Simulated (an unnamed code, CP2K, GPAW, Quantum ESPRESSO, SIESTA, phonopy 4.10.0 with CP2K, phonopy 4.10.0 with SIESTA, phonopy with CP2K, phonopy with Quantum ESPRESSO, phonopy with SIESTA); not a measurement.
# GaN (P6_3mc): zone-centre modes from displaced atoms, part 2 of 3

Wanted: relaxed cell and Γ modes of GaN (P6_3mc), from more than one program.

Quantum ESPRESSO 7.5; DFT PBE, scalar-relativistic, plane waves, JTH PAW pseudopotentials (first level; the others are named where they enter).

So far, highest optical zone-centre mode (no LO-TO term) (cm⁻¹): step 5 (force constants by phonopy, Quantum ESPRESSO PBE (own cell)) 656.

The database entry behind the starting cell differs from later determinations by our own check (about 0.3 % short, ideal inner coordinate), so it need not match the best structure at ambient conditions.

### Step 9. From forces to phonons, CP2K PBE DZVP-MOLOPT-SR-GTH

Level of this step: DFT PBE, Gaussian and plane waves, DZVP-MOLOPT-SR-GTH basis, GTH pseudopotentials (phonopy 4.10.0 with CP2K).

Input file phonons.py:

```python
import numpy as np
import phonopy

ph = phonopy.load('phonopy_disp.yaml', produce_fc=False, is_nac=False)
f = np.load('forces.npy')
ph.forces = f - f.mean(axis=1, keepdims=True)
ph.produce_force_constants()
ph.symmetrize_force_constants()
ph.run_qpoints([[0, 0, 0]])
print('THz', np.round(ph.qpoints.frequencies[0], 3))
ph.set_irreps([0, 0, 0], degeneracy_tolerance=0.05)
ph.show_irreps()
```

On the command line:

```console
$ python phonons.py
```

Output:

```text
THz [ 0.     0.     0.     3.95   3.95   9.664 15.343 16.013 16.013 16.308
 16.308 20.027]

-------------------------------
  Irreducible representations
-------------------------------
q-point: [0. 0. 0.]
Point group: 6mm
Point group at q-point: 6mm

Original rotation matrices:

     1         2         3         4         5         6
 --------  --------  --------  --------  --------  --------
  1  0  0   1 -1  0   0 -1  0  -1  0  0  -1  1  0   0  1  0
  0  1  0   1  0  0   1 -1  0   0 -1  0  -1  0  0  -1  1  0
  0  0  1   0  0  1   0  0  1   0  0  1   0  0  1   0  0  1

     7         8         9        10        11        12
 --------  --------  --------  --------  --------  --------
  0  1  0   1  0  0   1 -1  0   0 -1  0  -1  0  0  -1  1  0
  1  0  0   1 -1  0   0 -1  0  -1  0  0  -1  1  0   0  1  0
  0  0  1   0  0  1   0  0  1   0  0  1   0  0  1   0  0  1

Transformation matrix:

 1.000 -0.000  0.000
 0.000  1.000  0.000
 0.000  0.000  1.000

Rotation matrices after transformation matrix:

     E        C6        C3        C2        C3        C6
 --------  --------  --------  --------  --------  --------
  1  0  0   1 -1  0   0 -1  0  -1  0  0  -1  1  0   0  1  0
  0  1  0   1  0  0   1 -1  0   0 -1  0  -1  0  0  -1  1  0
  0  0  1   0  0  1   0  0  1   0  0  1   0  0  1   0  0  1

    sgd       sgv       sgd       sgv       sgd       sgv
 --------  --------  --------  --------  --------  --------
  0  1  0   1  0  0   1 -1  0   0 -1  0  -1  0  0  -1  1  0
  1  0  0   1 -1  0   0 -1  0  -1  0  0  -1  1  0   0  1  0
  0  0  1   0  0  1   0  0  1   0  0  1   0  0  1   0  0  1

Character table:

  1 (  -0.000): Not found. Try adjusting tolerance value in IRREPS.
    ( 3,   0.0) ( 2,   0.0) ( 0,   0.0) ( 1, 180.0) ( 0,   0.0) ( 2,   0.0)
    ( 1,   0.0) ( 1,   0.0) ( 1,   0.0) ( 1,   0.0) ( 1,   0.0) ( 1,   0.0)

  4 (   3.950): E2
    ( 2,   0.0) ( 1, 180.0) ( 1, 180.0) ( 2,   0.0) ( 1, 180.0) ( 1, 180.0)
    ( 0,   0.0) ( 0,   0.0) ( 0,   0.0) ( 0,   0.0) ( 0,   0.0) ( 0,   0.0)

  6 (   9.664): B1
    ( 1,   0.0) ( 1, 180.0) ( 1,   0.0) ( 1, 180.0) ( 1,   0.0) ( 1, 180.0)
    ( 1, 180.0) ( 1,   0.0) ( 1, 180.0) ( 1,   0.0) ( 1, 180.0) ( 1,   0.0)

  7 (  15.343): A1
    ( 1,   0.0) ( 1,   0.0) ( 1,   0.0) ( 1,   0.0) ( 1,   0.0) ( 1,   0.0)
    ( 1,   0.0) ( 1,   0.0) ( 1,   0.0) ( 1,   0.0) ( 1,   0.0) ( 1,   0.0)

  8 (  16.013): E1
    ( 2,   0.0) ( 1,   0.0) ( 1, 180.0) ( 2, 180.0) ( 1, 180.0) ( 1,   0.0)
    ( 0,   0.0) ( 0,   0.0) ( 0,   0.0) ( 0,   0.0) ( 0,   0.0) ( 0,   0.0)

 10 (  16.308): E2
    ( 2,   0.0) ( 1, 180.0) ( 1, 180.0) ( 2,   0.0) ( 1, 180.0) ( 1, 180.0)
    ( 0,   0.0) ( 0,   0.0) ( 0,   0.0) ( 0,   0.0) ( 0,   0.0) ( 0,   0.0)

 12 (  20.027): B1
    ( 1,   0.0) ( 1, 180.0) ( 1,   0.0) ( 1, 180.0) ( 1,   0.0) ( 1, 180.0)
    ( 1, 180.0) ( 1,   0.0) ( 1, 180.0) ( 1,   0.0) ( 1, 180.0) ( 1,   0.0)
```

Numbers from this step:

- highest optical zone-centre mode (no LO-TO term): 668.0 cm⁻¹
- lowest optical zone-centre mode: 131.8 cm⁻¹

No LO-TO term; unit eigenvectors of the mass-weighted matrix. Modes at Γ, with each element's share of the kinetic energy:

```tsv
mode	frequency (cm⁻¹)	Ga %	N %
1	0.0	83	17
2	0.0	83	17
3	0.0	83	17
4	131.8	89	11
5	131.8	89	11
6	322.3	100	0
7	511.8	17	83
8	534.1	17	83
9	534.1	17	83
10	544.0	11	89
11	544.0	11	89
12	668.0	0	100
```

The highest optical mode goes from 656 cm⁻¹ in the first level to 668 cm⁻¹ in the same cell.

### Step 10. Side by side: Quantum ESPRESSO PBE JTH PAW 50 (own cell) and CP2K PBE DZVP-MOLOPT-SR-GTH 1200

Modes are matched by rank at each shared wavevector, so modes of unlike symmetry can be paired where their order differs.

Worked out from the results:

```
root-mean-square difference : 10.2 cm⁻¹
largest difference          : 13.34 cm⁻¹
```

Mode numbers are those of the first run; the acoustic modes at Γ are left out. Frequencies side by side, by row:

```tsv
q (reciprocal lattice)	mode	Quantum ESPRESSO PBE JTH PAW 50 (own cell) (cm⁻¹)	CP2K PBE DZVP-MOLOPT-SR-GTH 1200 (cm⁻¹)
0 0 0	4	134.8	131.8
0 0 0	5	134.8	131.8
0 0 0	6	318.9	322.3
0 0 0	7	499.8	511.8
0 0 0	8	522.7	534.1
0 0 0	9	522.7	534.1
0 0 0	10	530.6	544
0 0 0	11	530.6	544
0 0 0	12	655.9	668
```

The largest difference on the solved modes is 13.3 cm⁻¹, 2.0 % of the first level's highest frequency, between 531 and 544 cm⁻¹ as paired by rank.

### Step 11. Atoms to rest in the given cell, SIESTA PBE DZP

The cell is kept, and the atoms are brought to rest at this level, so that the force constants belong to its own geometry. Strictly confined atomic orbitals (DZP) keep the basis small; forces then carry an error of the basis and a ripple from the real-space grid.

This step: DFT PBE, numerical atomic orbitals (DZP), PseudoDojo norm-conserving pseudopotentials converted to PSML (SIESTA 5.4.2).

Input file relax.py:

```python
import os
import numpy as np
from ase.io import read, write
from ase.units import Rydberg
from ase.calculators.siesta import Siesta
from ase.calculators.siesta.parameters import Species
from ase.constraints import FixSymmetry
from ase.optimize import BFGS

def calculator(label):
    return Siesta(label='siesta', directory=label, command='mpirun -n 4 siesta < PREFIX.fdf > PREFIX.out', xc='PBE', basis_set='DZP',
                  energy_shift=0.005 * Rydberg, mesh_cutoff=800 * Rydberg, spin='non-polarized', pseudo_path=os.path.abspath('pseudo'), symlink_pseudos=True,
                  species=[Species(symbol=e, basis_set='DZP', pseudopotential=e + '.psml') for e in ['Ga', 'N']],
                  fdf_arguments={'kgrid.MonkhorstPack': ['9 0 0 0.0', '0 9 0 0.0', '0 0 4 0.0'], 'SCF.DM.Tolerance': 1e-6, 'MaxSCFIterations': 200, 'SCF.MustConverge': True,
                                 'ElectronicTemperature': '0.01 eV', 'SCF.Mixer.Weight': 0.2, 'SCF.Mixer.History': 8, 'Diag.ParallelOverK': True,
                                 'Grid.CellSampling': ['0.5 0.5 0.0', '0.5 0.0 0.5', '0.0 0.5 0.5']})

atoms = read('POSCAR')
atoms.set_constraint(FixSymmetry(atoms, symprec=1e-3))
atoms.calc = calculator('relax')
opt = BFGS(atoms, trajectory='relax.traj')
if not opt.run(fmax=0.002, steps=80):
    raise RuntimeError('relaxation not converged')
print('cell', atoms.cell.cellpar().round(4), 'volume per atom', round(atoms.get_volume() / len(atoms), 4))
```

Input file POSCAR:

```
Ga N 
 1.0000000000000000
     3.2181482032659745    0.0000000000000000    0.0000000000000000
    -1.6090741016329873    2.7869980971715820    0.0000000000000000
     0.0000000000000000    0.0000000000000000    5.2428246999999990
 Ga  N  
   2   2
Direct
  0.3333333333333333  0.6666666666666666 -0.0008590000000000
  0.6666666666666665  0.3333333333333333  0.4991409999999999
  0.3333333333333333  0.6666666666666666  0.3758590000000001
  0.6666666666666665  0.3333333333333333  0.8758590000000001
```

On the command line:

```console
$ python relax.py
```

Output:

```text
[clock times left out]
Step          Energy          fmax
BFGS:    0    -4726.626031        0.006826
BFGS:    1    -4726.626033        0.004549
BFGS:    2    -4726.626035        0.000190
cell [  3.2181   3.2181   5.2428  90.      90.     120.    ] volume per atom 11.7557
```

No atom moved by 0.005 Å in the relaxation.

The free energy falls by 0.0 meV an atom, and the optimiser's largest gradient ends at 1.9e-4 eV/Å.

### Step 12. Displaced cells, SIESTA PBE DZP

Input file forces.py:

```python
import os
import numpy as np
from ase.io import read, write
from ase.units import Rydberg
from ase.calculators.siesta import Siesta
from ase.calculators.siesta.parameters import Species
from glob import glob

def calculator(label):
    return Siesta(label='siesta', directory=label, command='mpirun -n 4 siesta < PREFIX.fdf > PREFIX.out', xc='PBE', basis_set='DZP',
                  energy_shift=0.005 * Rydberg, mesh_cutoff=800 * Rydberg, spin='non-polarized', pseudo_path=os.path.abspath('pseudo'), symlink_pseudos=True,
                  species=[Species(symbol=e, basis_set='DZP', pseudopotential=e + '.psml') for e in ['Ga', 'N']],
                  fdf_arguments={'kgrid.MonkhorstPack': ['9 0 0 0.0', '0 9 0 0.0', '0 0 4 0.0'], 'SCF.DM.Tolerance': 1e-6, 'MaxSCFIterations': 200, 'SCF.MustConverge': True,
                                 'ElectronicTemperature': '0.01 eV', 'SCF.Mixer.Weight': 0.2, 'SCF.Mixer.History': 8, 'Diag.ParallelOverK': True,
                                 'Grid.CellSampling': ['0.5 0.5 0.0', '0.5 0.0 0.5', '0.0 0.5 0.5']})

forces = []
for name in sorted(glob('POSCAR-*')):
    atoms = read(name, format='vasp')
    atoms.calc = calculator(name.replace('POSCAR', 'disp'))
    forces.append(atoms.get_forces())
    print(name, 'energy', round(atoms.get_potential_energy(), 6), 'eV  largest force', round(float(abs(forces[-1]).max()), 5), 'eV/A', flush=True)
np.save('forces.npy', np.array(forces))
```

Input file POSCAR:

```
Ga N 
 1.0000000000000000
     3.2181482032659745    0.0000000000000000    0.0000000000000000
    -1.6090741016329873    2.7869980971715820    0.0000000000000000
     0.0000000000000000    0.0000000000000000    5.2428246999999990
 Ga  N  
   2   2
Direct
  0.3333333333333333  0.6666666666666666 -0.0009135000000000
  0.6666666666666665  0.3333333333333333  0.4990865000000000
  0.3333333333333333  0.6666666666666666  0.3759147999999999
  0.6666666666666665  0.3333333333333333  0.8759148000000001
```

Input file displace.py:

```python
import phonopy
from phonopy.interface.calculator import read_crystal_structure, write_supercells_with_displacements

cell, info = read_crystal_structure('POSCAR', interface_mode='vasp')
ph = phonopy.Phonopy(cell, supercell_matrix=[1, 1, 1], primitive_matrix='P')
ph.generate_displacements(distance=0.01)
write_supercells_with_displacements('vasp', ph.supercell, ph.supercells_with_displacements)
ph.save('phonopy_disp.yaml')
print(len(ph.supercells_with_displacements), 'displaced supercells of', len(ph.supercell), 'atoms')
```

On the command line:

```console
$ python displace.py
$ python forces.py
```

Output:

```text
POSCAR-001 energy -4726.62508 eV  largest force 0.18188 eV/A
POSCAR-002 energy -4726.625089 eV  largest force 0.17705 eV/A
POSCAR-003 energy -4726.625245 eV  largest force 0.14221 eV/A
POSCAR-004 energy -4726.625237 eV  largest force 0.14612 eV/A
```

Numbers from this step:

| Property | Result |
| --- | --- |
| net force left over, by displaced cell | 2.10e-4, 3.40e-4, 8.60e-4, 3.10e-4 eV/Å |

The largest force components lie between 0.14 and 0.18 eV/Å.

### Step 13. From forces to phonons, SIESTA PBE DZP

phonons.py is that of step 9.

On the command line:

```console
$ python phonons.py
```

Output:

```text
THz [-0.    -0.     0.     4.186  4.186 10.298 15.572 16.294 16.294 16.474
 16.474 19.748]

-------------------------------
  Irreducible representations
-------------------------------
q-point: [0. 0. 0.]
Point group: 6mm
Point group at q-point: 6mm

Original rotation matrices:

     1         2         3         4         5         6
 --------  --------  --------  --------  --------  --------
  1  0  0   1 -1  0   0 -1  0  -1  0  0  -1  1  0   0  1  0
  0  1  0   1  0  0   1 -1  0   0 -1  0  -1  0  0  -1  1  0
  0  0  1   0  0  1   0  0  1   0  0  1   0  0  1   0  0  1

     7         8         9        10        11        12
 --------  --------  --------  --------  --------  --------
[...]
Transformation matrix:

 1.000 -0.000  0.000
 0.000  1.000  0.000
 0.000  0.000  1.000

Rotation matrices after transformation matrix:

     E        C6        C3        C2        C3        C6
 --------  --------  --------  --------  --------  --------
[...]
sgd       sgv       sgd       sgv       sgd       sgv
 --------  --------  --------  --------  --------  --------
[...]
1  0  0   1 -1  0   0 -1  0  -1  0  0  -1  1  0   0  1  0
  0  0  1   0  0  1   0  0  1   0  0  1   0  0  1   0  0  1

Character table:

  1 (  -0.000): Not found. Try adjusting tolerance value in IRREPS.
    ( 3,   0.0) ( 2,   0.0) ( 0,   0.0) ( 1, 180.0) ( 0,   0.0) ( 2,   0.0)
    ( 1,   0.0) ( 1,   0.0) ( 1,   0.0) ( 1,   0.0) ( 1,   0.0) ( 1,   0.0)

  4 (   4.186): E2
    ( 2,   0.0) ( 1, 180.0) ( 1, 180.0) ( 2,   0.0) ( 1, 180.0) ( 1, 180.0)
[...]
6 (  10.298): B1
[...]
7 (  15.572): A1
[...]
8 (  16.294): E1
[...]
10 (  16.474): E2
[...]
12 (  19.748): B1
    ( 1,   0.0) ( 1, 180.0) ( 1,   0.0) ( 1, 180.0) ( 1,   0.0) ( 1, 180.0)
    ( 1, 180.0) ( 1,   0.0) ( 1, 180.0) ( 1,   0.0) ( 1, 180.0) ( 1,   0.0)
```

Numbers from this step:

- highest optical zone-centre mode (no LO-TO term): 658.7 cm⁻¹
- lowest optical zone-centre mode: 139.6 cm⁻¹

No LO-TO term; unit eigenvectors of the mass-weighted matrix. The modes at Γ (shares of kinetic energy by element, %):

```tsv
mode	frequency (cm⁻¹)	Ga %	N %
1	0.0	83	17
2	0.0	83	17
3	0.0	83	17
4	139.6	87	13
5	139.6	87	13
6	343.5	100	0
7	519.4	17	83
8	543.5	17	83
9	543.5	17	83
10	549.5	13	87
11	549.5	13	87
12	658.7	0	100
```

The highest optical mode goes from 655.9 cm⁻¹ in the first level to 658.7 cm⁻¹ in the same cell.

### Step 14. Side by side: Quantum ESPRESSO PBE JTH PAW 50 (own cell) and SIESTA PBE DZP

Modes are paired by rank here, not by symmetry.

Numbers from this step:

```yaml
root_mean_square_difference: 17.07 cm⁻¹
largest_difference: 24.61 cm⁻¹
```

Mode numbers are those of the first run; the acoustic modes at Γ are left out. Frequencies side by side, by row:

```tsv
q (reciprocal lattice)	mode	Quantum ESPRESSO PBE JTH PAW 50 (own cell) (cm⁻¹)	SIESTA PBE DZP (cm⁻¹)
0 0 0	4	134.8	139.6
0 0 0	5	134.8	139.6
0 0 0	6	318.9	343.5
0 0 0	7	499.8	519.4
0 0 0	8	522.7	543.5
0 0 0	9	522.7	543.5
0 0 0	10	530.6	549.5
0 0 0	11	530.6	549.5
0 0 0	12	655.9	658.7
```

The largest difference on the solved modes is 24.6 cm⁻¹, 3.8 % of the first level's highest frequency, between 319 and 344 cm⁻¹ as paired by rank.

### Step 15. Relaxing the atoms, CP2K GFN1-xTB

The cell is kept, and the atoms are brought to rest at this level, so that the force constants belong to its own geometry. Extended tight binding keeps a minimal basis and fitted matrix elements, to save cost against DFT; its parameters were fitted to molecules.

This step: GFN1-xTB tight binding, periodic (CP2K 2026.2).

Input file relax.py:

```python
import os
import numpy as np
from ase.io import read, write
from ase.calculators.cp2k import CP2K
from ase.constraints import FixSymmetry
from ase.optimize import BFGS

INP = '''&FORCE_EVAL
 &DFT
  &QS
   METHOD xTB
   EPS_DEFAULT 1E-12
   &XTB
    GFN_TYPE 1
    DO_EWALD T
    CHECK_ATOMIC_CHARGES F
   &END
  &END
  &POISSON
   &EWALD
    EWALD_TYPE SPME
    ALPHA 1.0
    GMAX 75
   &END
  &END
  &KPOINTS
   SCHEME MONKHORST-PACK 9 9 4
   GAMMA_CENTERED T
  &END
  &SCF
   EPS_SCF 1E-6
   SCF_GUESS ATOMIC
   ADDED_MOS 8
   &DIAGONALIZATION
   &END
   &MIXING
    METHOD BROYDEN_MIXING
    ALPHA 0.2
    NBUFFER 10
   &END
   &SMEAR
    METHOD FERMI_DIRAC
    ELECTRONIC_TEMPERATURE 300
   &END
  &END
 &END
&END'''

def calculator(label):
    return CP2K(command='mpirun -n 4 cp2k.psmp -s', label=label, xc=None, basis_set=None, basis_set_file=None, potential_file=None,
                pseudo_potential=None, cutoff=None, max_scf=200, poisson_solver=None, stress_tensor=False, print_level='MEDIUM', inp=INP)

atoms = read('POSCAR')
atoms.set_constraint(FixSymmetry(atoms, symprec=1e-3))
atoms.calc = calculator('relax')
opt = BFGS(atoms, trajectory='relax.traj')
if not opt.run(fmax=0.002, steps=80):
    raise RuntimeError('relaxation not converged')
print('cell', atoms.cell.cellpar().round(4), 'volume per atom', round(atoms.get_volume() / len(atoms), 4))
```

Input file POSCAR:

```
Ga N 
 1.0000000000000000
     3.2181482032659745    0.0000000000000000    0.0000000000000000
    -1.6090741016329873    2.7869980971715820    0.0000000000000000
     0.0000000000000000    0.0000000000000000    5.2428246999999990
 Ga  N  
   2   2
Direct
  0.3333333333333333  0.6666666666666666 -0.0008590000000000
  0.6666666666666665  0.3333333333333333  0.4991409999999999
  0.3333333333333333  0.6666666666666666  0.3758590000000001
  0.6666666666666665  0.3333333333333333  0.8758590000000001
```

On the command line:

```console
$ python relax.py
```

Output:

```text
[clock times left out]
Step          Energy          fmax
BFGS:    0     -240.980779        0.242492
BFGS:    1     -240.983675        0.171908
BFGS:    2     -240.986383        0.011494
BFGS:    3     -240.986395        0.000493
cell [  3.2181   3.2181   5.2428  90.      90.     120.    ] volume per atom 11.7557
```

Step by step:

```tsv
step	energy less that of the first step (eV)	largest force (eV/Å)
1	0.0000	0.2425
2	-0.0029	0.1719
3	-0.0056	0.0115
4	-0.0056	0.0005
```

The atoms that moved most (Å):

```tsv
atom	dx	dy	dz	length
N3	0.000	0.000	-0.011	0.011
Ga1	0.000	0.000	0.011	0.011
Ga2	0.000	0.000	0.011	0.011
N4	0.000	0.000	-0.011	0.011
```

The relaxed structure:

```
Ga N
1.0
     3.21815    0.00000    0.00000
    -1.60907    2.78700    0.00000
     0.00000    0.00000    5.24282
Ga N
2 2
Direct
  0.33333 0.66667 0.00131
  0.66667 0.33333 0.50131
  0.33333 0.66667 0.37369
  0.66667 0.33333 0.87369
```

The free energy falls by 1.4 meV an atom, and the optimiser's largest gradient ends at 4.9e-4 eV/Å.

(Continued in part 3 of 3.)

[Host names and launcher messages were left out of these logs when they were recorded.]

[Logs are printed without paths, hosts, clocks, repeated set-up lines and the standing remarks that a program may print on its own settings, such as how far it seeks lower states.]

[Hosts, paths, dates, database ids (printed as entryN), source tags and the programs' standing remarks are cut or masked in the printed files.]
